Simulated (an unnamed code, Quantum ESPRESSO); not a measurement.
## ErP (Fm-3m): from the cell to the phonon bands

Aim: the phonon dispersion of ErP (Fm-3m), checked by a second program.

Main program and level: Quantum ESPRESSO 7.5; DFT PBEsol, scalar-relativistic, plane waves, PseudoDojo norm-conserving, 4f in core pseudopotentials.

## Step 1: The structure

It takes space group Fm-3m (No. 225, cubic). Conventional cell: a = 5.602 Å, b = 5.602 Å, c = 5.602 Å, α = 90.00°, β = 90.00°, γ = 90.00°. Er has 6 P at 2.80 Å nearest. P has 6 Er at 2.80 Å nearest. Farther neighbours are not listed.

Structure file:

```
CELL_PARAMETERS angstrom
-2.80103 0.00000 2.80103
0.00000 2.80103 2.80103
-2.80103 2.80103 0.00000
ATOMIC_POSITIONS crystal
Er 0.00000 0.00000 0.00000
P 0.50000 0.50000 0.50000
```

## Step 2: A first look

A cheap run with smearing and empty bands tells whether the crystal has a gap, which decides between fixed occupations and smearing later on.

Input file probe.in:

```
&control
   calculation = 'scf'
   prefix = 'x'
   outdir = './tmp'
   pseudo_dir = './pseudo'
   tprnfor = .true.
   tstress = .true.
   verbosity = 'high'
/
&system
   ibrav = 2
   celldm(1) = 10.58635883
   nat = 2
   ntyp = 2
   ecutwfc = 44.0
   input_dft = 'pbesol'
   occupations = 'smearing'
   smearing = 'gaussian'
   degauss = 0.01
/
&electrons
   conv_thr = 1.0d-07
   mixing_beta = 0.7
   electron_maxstep = 100
/
ATOMIC_SPECIES
 Er    167.2590  Er.upf
 P      30.9738  P.upf
ATOMIC_POSITIONS crystal
 Er     0.000000000   0.000000000   0.000000000
 P      0.500000000   0.500000000   0.500000000
K_POINTS automatic
 6 6 6 0 0 0
```

Started as:

```sh
OMP_NUM_THREADS=1 mpirun -n 4 pw.x -nk 4 -in probe.in > probe.out
```

The program printed:

```text
[banners, grids, parts of the stress and lines that vanish by symmetry left out]
Program PWSCF v.7.5
     IMPORTANT: XC functional enforced from input :
     Exchange-correlation= PBESOL
                           (   1   4  10   8   0   0   0)
[...]
kinetic-energy cutoff     =      44.0000  Ry
     charge density cutoff     =     176.0000  Ry
     scf convergence threshold =      1.0E-07
[...]
Exchange-correlation= PBESOL
                           (   1   4  10   8   0   0   0)
[...]
48 Sym. Ops., with inversion, found
[...]
(     0          1          0      )
                  (     0          0          1      )
[...]
(  0.0000000  1.0000000  0.0000000 )
                  (  0.0000000  0.0000000  1.0000000 )
[...]
(     1          0         -1      )
[...]
(  0.0000000 -1.0000000  0.0000000 )
[...]
(     0          1         -1      )
                  (     0          1          0      )
[...]
( -1.0000000  0.0000000  0.0000000 )
                  (  0.0000000  1.0000000  0.0000000 )
[...]
number of k points=    16  Gaussian smearing, width (Ry)=  0.0100
[...]
End of self-consistent calculation
[...]
the Fermi energy is     9.5500 ev
!    total energy              =    -104.15755226 Ry
[...]
convergence has been achieved in   8 iterations
[...]
atom    1 type  1   force =     0.00000000    0.00000000    0.00000000
     atom    2 type  2   force =     0.00000000    0.00000000    0.00000000
[...]
Total force =     0.000000     Total SCF correction =     0.000000
[...]
total   stress  (Ry/bohr**3)                   (kbar)     P=      -42.27
[...]
XML data file, charge density, pseudopotentials, collected wavefunctions

   JOB DONE.
```

The job ended after 1.6 s (4 MPI ranks of Arm Neoverse V2, shared host).

Numbers from this step:

| Property | Result |
| --- | --- |
| volume per atom | 21.98 Å³ |
| pressure | -4.227 GPa |
| gap on the k-mesh | 0 eV |

No gap opens on this mesh, so smearing is kept; the start stands at -4.2 GPa.

## Step 3: Relaxation

The harmonic expansion starts where the forces on the atoms vanish, and stress shifts the frequencies, so cell and atoms are relaxed with tight thresholds.

Input file relax.in:

```
&control
   calculation = 'vc-relax'
   prefix = 'x'
   outdir = './tmp'
   pseudo_dir = './pseudo'
   tprnfor = .true.
   tstress = .true.
   forc_conv_thr = 2.0d-05
   etot_conv_thr = 1.0d-07
   nstep = 40
/
&system
   ibrav = 2
   celldm(1) = 10.58635883
   nat = 2
   ntyp = 2
   ecutwfc = 44.0
   input_dft = 'pbesol'
   occupations = 'smearing'
   smearing = 'mv'
   degauss = 0.02
/
&electrons
   conv_thr = 1.0d-11
   mixing_beta = 0.7
   electron_maxstep = 100
/
&ions
/
&cell
   press_conv_thr = 0.1
/
ATOMIC_SPECIES
 Er    167.2590  Er.upf
 P      30.9738  P.upf
ATOMIC_POSITIONS crystal
 Er     0.000000000   0.000000000   0.000000000
 P      0.500000000   0.500000000   0.500000000
K_POINTS automatic
 10 10 10 0 0 0
```

Started as:

```sh
OMP_NUM_THREADS=1 mpirun -n 4 pw.x -nk 4 -in relax.in > relax.out
```

The program printed:

```text
[banners, grids, parts of the stress and lines that vanish by symmetry left out]
[banner, memory and clock lines left out]
Program PWSCF v.7.5

[...]
Exchange-correlation= PBESOL
                           (   1   4  10   8   0   0   0)
[...]
kinetic-energy cutoff     =      44.0000  Ry
     charge density cutoff     =     176.0000  Ry
     scf convergence threshold =      1.0E-11
[...]
energy convergence thresh.=      1.0E-07
     force convergence thresh. =      2.0E-05
     press convergence thresh. =      1.0E-01
     Exchange-correlation= PBESOL
                           (   1   4  10   8   0   0   0)
[...]
48 Sym. Ops., with inversion, found
[...]
number of k points=    47  Marzari-Vanderbilt smearing, width (Ry)=  0.0200
[...]
End of self-consistent calculation
[...]
the Fermi energy is     9.7362 ev
!    total energy              =    -104.15803379 Ry
[...]
convergence has been achieved in  11 iterations
[...]
atom    1 type  1   force =     0.00000000    0.00000000   -0.00000000
     atom    2 type  2   force =     0.00000000    0.00000000    0.00000000
     Total force =     0.000000     Total SCF correction =     0.000000
[...]
total   stress  (Ry/bohr**3)                   (kbar)     P=      -43.33
[...]
number of bfgs steps    =   0
[...]
CELL_PARAMETERS (alat= 10.58635883)
[...]
ATOMIC_POSITIONS (crystal)
Er              -0.0000000000       -0.0000000000        0.0000000000
P                0.5000000000        0.5000000000        0.5000000000
[...]
New effective cutoffs (rho, wfc):  178.40   44.65
[...]
c_bands:  1 eigenvalues not converged
[...]
End of self-consistent calculation
[...]
the Fermi energy is     9.9997 ev
!    total energy              =    -104.15951943 Ry
[...]
convergence has been achieved in   7 iterations
[...]
atom    1 type  1   force =    -0.00000000   -0.00000000   -0.00000000
     atom    2 type  2   force =     0.00000000    0.00000000    0.00000000
     Total force =     0.000000     Total SCF correction =     0.000000
[...]
total   stress  (Ry/bohr**3)                   (kbar)     P=      -23.53
[...]
number of bfgs steps    =   1
[...]
CELL_PARAMETERS (alat= 10.58635883)
[...]
ATOMIC_POSITIONS (crystal)
Er               0.0000000000       -0.0000000000        0.0000000000
P                0.5000000000        0.5000000000        0.5000000000
[...]
New effective cutoffs (rho, wfc):  181.48   45.42
[...]
End of self-consistent calculation
[...]
the Fermi energy is    10.3098 ev
!    total energy              =    -104.16008402 Ry
[...]
convergence has been achieved in   9 iterations
[...]
atom    1 type  1   force =     0.00000000   -0.00000000   -0.00000000
     atom    2 type  2   force =     0.00000000    0.00000000    0.00000000
     Total force =     0.000000     Total SCF correction =     0.000000
[...]
total   stress  (Ry/bohr**3)                   (kbar)     P=        1.45
[...]
number of bfgs steps    =   2
[...]
CELL_PARAMETERS (alat= 10.58635883)
[...]
ATOMIC_POSITIONS (crystal)
[...]
New effective cutoffs (rho, wfc):  181.30   45.37
[...]
End of self-consistent calculation
[...]
the Fermi energy is    10.2919 ev
!    total energy              =    -104.16008600 Ry
[...]
convergence has been achieved in   7 iterations
[...]
atom    1 type  1   force =    -0.00000000   -0.00000000    0.00000000
     atom    2 type  2   force =     0.00000000    0.00000000   -0.00000000
     Total force =     0.000000     Total SCF correction =     0.000000
[...]
total   stress  (Ry/bohr**3)                   (kbar)     P=       -0.04
[...]
number of bfgs steps    =   3
[...]
small trust_radius: resetting bfgs history
[...]
CELL_PARAMETERS (alat= 10.58635883)
[...]
ATOMIC_POSITIONS (crystal)
[...]
New effective cutoffs (rho, wfc):  181.31   45.37
[...]
End of self-consistent calculation
[...]
the Fermi energy is    10.2922 ev
!    total energy              =    -104.16008600 Ry
[...]
convergence has been achieved in   4 iterations
[...]
atom    1 type  1   force =     0.00000000    0.00000000    0.00000000
     atom    2 type  2   force =     0.00000000    0.00000000   -0.00000000
     Total force =     0.000000     Total SCF correction =     0.000000
[...]
total   stress  (Ry/bohr**3)                   (kbar)     P=       -0.02
[...]
bfgs converged in   5 scf cycles and   4 bfgs steps
[...]
End of BFGS Geometry Optimization
     Final enthalpy           =    -104.1600859979 Ry
     File ./tmp/x.bfgs deleted, as requested
[...]
CELL_PARAMETERS (alat= 10.58635883)
[...]
ATOMIC_POSITIONS (crystal)
Er               0.0000000000       -0.0000000000       -0.0000000000
P                0.5000000000        0.5000000000        0.5000000000
[...]
Final scf calculation at the relaxed structure.
[...]
kinetic-energy cutoff     =      44.0000  Ry
     charge density cutoff     =     176.0000  Ry
     scf convergence threshold =      1.0E-13
[...]
press convergence thresh. =      1.0E-01
     Exchange-correlation= PBESOL
                           (   1   4  10   8   0   0   0)
[...]
48 Sym. Ops., with inversion, found
[...]
number of k points=    47  Marzari-Vanderbilt smearing, width (Ry)=  0.0200
[...]
c_bands:  1 eigenvalues not converged
     c_bands:  1 eigenvalues not converged
     c_bands:  1 eigenvalues not converged
[...]
End of self-consistent calculation
[...]
the Fermi energy is    10.2922 ev
!    total energy              =    -104.15946857 Ry
[...]
convergence has been achieved in  15 iterations
[...]
atom    1 type  1   force =     0.00000000    0.00000000    0.00000000
     atom    2 type  2   force =     0.00000000    0.00000000    0.00000000
     Total force =     0.000000     Total SCF correction =     0.000000
[...]
total   stress  (Ry/bohr**3)                   (kbar)     P=       -2.47
[...]
XML data file, charge density, pseudopotentials, collected wavefunctions
```

Run time: 14 s. Hardware: 4 MPI ranks; 57 s of CPU time.

The steps of the relaxation:

| step | energy less that of the first step (eV) | largest force (eV/Å) | pressure (GPa) | volume (Å³) |
| --- | --- | --- | --- | --- |
| 1 | 0.0000 | 0.0000 | -4.33 | 43.95 |
| 2 | -0.0202 | 0.0000 | -2.35 | 42.99 |
| 3 | -0.0279 | 0.0000 | 0.14 | 41.90 |
| 4 | -0.0279 | 0.0000 | 0.00 | 41.96 |
| 5 | -0.0279 | 0.0000 | 0.00 | 41.96 |
| 6 | -0.0195 | 0.0000 | -0.25 | 41.96 |

| conventional cell, symmetrised | before | after | change |
| --- | --- | --- | --- |
| a (Å) | 5.602 | 5.516 | -1.5 % |
| b (Å) | 5.602 | 5.516 | -1.5 % |
| c (Å) | 5.602 | 5.516 | -1.5 % |
| volume (Å³/atom) | 21.98 | 20.98 | -4.5 % |

The relaxed structure:

```
CELL_PARAMETERS angstrom
-2.75801 0.00000 2.75801
0.00000 2.75801 2.75801
-2.75801 2.75801 0.00000
ATOMIC_POSITIONS crystal
Er 0.00000 0.00000 0.00000
P 0.50000 0.50000 0.50000
```

The last row of the table of steps is pw.x's closing run on a basis chosen anew for the final cell, so its energy can jump.

Read from the output:

- volume per atom: 20.98 Å³
- pressure: -0.2470 GPa

The volume changes by -4.5 % from the cell with which this run began.

## Step 4: Self-consistent run for the response

The response is built on this ground state, so it is converged far tighter than an energy would need. Smearing stays on, as the first look found no gap above 0.3 eV.

Input file scf.in:

```
&control
   calculation = 'scf'
   prefix = 'x'
   outdir = './tmp'
   pseudo_dir = './pseudo'
   tprnfor = .true.
   tstress = .true.
/
&system
   ibrav = 2
   celldm(1) = 10.42375638
   nat = 2
   ntyp = 2
   ecutwfc = 44.0
   input_dft = 'pbesol'
   occupations = 'smearing'
   smearing = 'mv'
   degauss = 0.02
/
&electrons
   conv_thr = 1.0d-12
   mixing_beta = 0.7
   electron_maxstep = 100
/
ATOMIC_SPECIES
 Er    167.2590  Er.upf
 P      30.9738  P.upf
ATOMIC_POSITIONS crystal
 Er     0.000000000   0.000000000   0.000000000
 P      0.500000000   0.500000000   0.500000000
K_POINTS automatic
 12 12 12 0 0 0
```

Started as:

```sh
OMP_NUM_THREADS=1 mpirun -n 4 pw.x -nk 4 -in scf.in > scf.out
```

The program printed:

```text
[banners, grids, parts of the stress and lines that vanish by symmetry left out]
[banner, memory and clock lines left out]
Program PWSCF v.7.5

[...]
Exchange-correlation= PBESOL
                           (   1   4  10   8   0   0   0)
[...]
kinetic-energy cutoff     =      44.0000  Ry
     charge density cutoff     =     176.0000  Ry
     scf convergence threshold =      1.0E-12
[...]
Exchange-correlation= PBESOL
                           (   1   4  10   8   0   0   0)
[...]
48 Sym. Ops., with inversion, found
[...]
number of k points=    72  Marzari-Vanderbilt smearing, width (Ry)=  0.0200
[...]
End of self-consistent calculation
[...]
the Fermi energy is    10.2814 ev
!    total energy              =    -104.15944819 Ry
[...]
convergence has been achieved in  14 iterations
[...]
atom    1 type  1   force =     0.00000000    0.00000000    0.00000000
     atom    2 type  2   force =     0.00000000    0.00000000    0.00000000
     Total force =     0.000000     Total SCF correction =     0.000000
[...]
total   stress  (Ry/bohr**3)                   (kbar)     P=       -2.54
[...]
XML data file, charge density, pseudopotentials, collected wavefunctions
```

Wall time 5.7 s (4 MPI ranks); 22 s of CPU time.

This step gave:

```
pressure : -0.254 GPa
```

The cell stands at -0.25 GPa, close enough for stiff modes, while soft ones can move.

## Step 5: Levels on a dense mesh

The coupling is a sum over pairs of states at the Fermi level and needs a much denser mesh than the density does.

scf_fit.in, as its differences from scf.in of step 4:

```diff
@@ -18,5 +18,6 @@
    degauss = 0.02
+   la2F = .true.
 /
 &electrons
-   conv_thr = 1.0d-12
+   conv_thr = 1.0d-10
    mixing_beta = 0.7
@@ -31,2 +32,2 @@
 K_POINTS automatic
- 12 12 12 0 0 0
+ 24 24 24 0 0 0
```

Started as:

```sh
OMP_NUM_THREADS=1 mpirun -n 4 pw.x -nk 4 -in scf_fit.in > scf_fit.out
```

The program printed:

```text
[banners, grids, parts of the stress and lines that vanish by symmetry left out]
[banner, memory and clock lines left out]
Program PWSCF v.7.5

[...]
Exchange-correlation= PBESOL
                           (   1   4  10   8   0   0   0)
[...]
kinetic-energy cutoff     =      44.0000  Ry
     charge density cutoff     =     176.0000  Ry
     scf convergence threshold =      1.0E-10
[...]
Exchange-correlation= PBESOL
                           (   1   4  10   8   0   0   0)
[...]
48 Sym. Ops., with inversion, found
[...]
number of k points=   413  Marzari-Vanderbilt smearing, width (Ry)=  0.0200
[...]
c_bands:  1 eigenvalues not converged
[...]
End of self-consistent calculation
[...]
the Fermi energy is    10.2890 ev
!    total energy              =    -104.15943698 Ry
[...]
convergence has been achieved in  11 iterations
[...]
atom    1 type  1   force =     0.00000000    0.00000000    0.00000000
     atom    2 type  2   force =     0.00000000    0.00000000    0.00000000
     Total force =     0.000000     Total SCF correction =     0.000000
[...]
total   stress  (Ry/bohr**3)                   (kbar)     P=       -2.60
[...]
XML data file, charge density, pseudopotentials, collected wavefunctions
```

It took 23 s on 4 MPI ranks.

Read from the output:

```
pressure : -0.26 GPa
```

## Step 6: Self-consistent run for the response

The run on the dense mesh left its levels for the electron-phonon sums; ph.x needs the ground state on the coarse mesh, so pw.x runs once more in the same folder.

scf.in is that of step 4.

Started as:

```sh
OMP_NUM_THREADS=1 mpirun -n 4 pw.x -nk 4 -in scf.in > scf.out
```

The program printed:

```text
[banners, grids, parts of the stress and lines that vanish by symmetry left out]
[banner, memory and clock lines left out]
Program PWSCF v.7.5

[...]
Exchange-correlation= PBESOL
                           (   1   4  10   8   0   0   0)
[...]
kinetic-energy cutoff     =      44.0000  Ry
     charge density cutoff     =     176.0000  Ry
     scf convergence threshold =      1.0E-12
[...]
Exchange-correlation= PBESOL
                           (   1   4  10   8   0   0   0)
[...]
48 Sym. Ops., with inversion, found
[...]
number of k points=    72  Marzari-Vanderbilt smearing, width (Ry)=  0.0200
[...]
End of self-consistent calculation
[...]
the Fermi energy is    10.2814 ev
!    total energy              =    -104.15944819 Ry
[...]
convergence has been achieved in  14 iterations
[...]
atom    1 type  1   force =     0.00000000    0.00000000    0.00000000
     atom    2 type  2   force =     0.00000000    0.00000000    0.00000000
     Total force =     0.000000     Total SCF correction =     0.000000
[...]
total   stress  (Ry/bohr**3)                   (kbar)     P=       -2.54
[...]
XML data file, charge density, pseudopotentials, collected wavefunctions
```

Run time: 5.6 s. Hardware: 4 MPI ranks; 22 s of CPU time.

This step gave:

```yaml
pressure: -0.254 GPa
```

[end of part 1 of 4]

[Host names and launcher messages were left out of these logs when they were recorded.]

[Logs are printed without paths, hosts, clocks, repeated set-up lines and the standing remarks that a program may print on its own settings, such as how far it seeks lower states.]

[Hosts, paths, dates, database ids (printed as entryN), source tags and the programs' standing remarks are cut or masked in the printed files.]
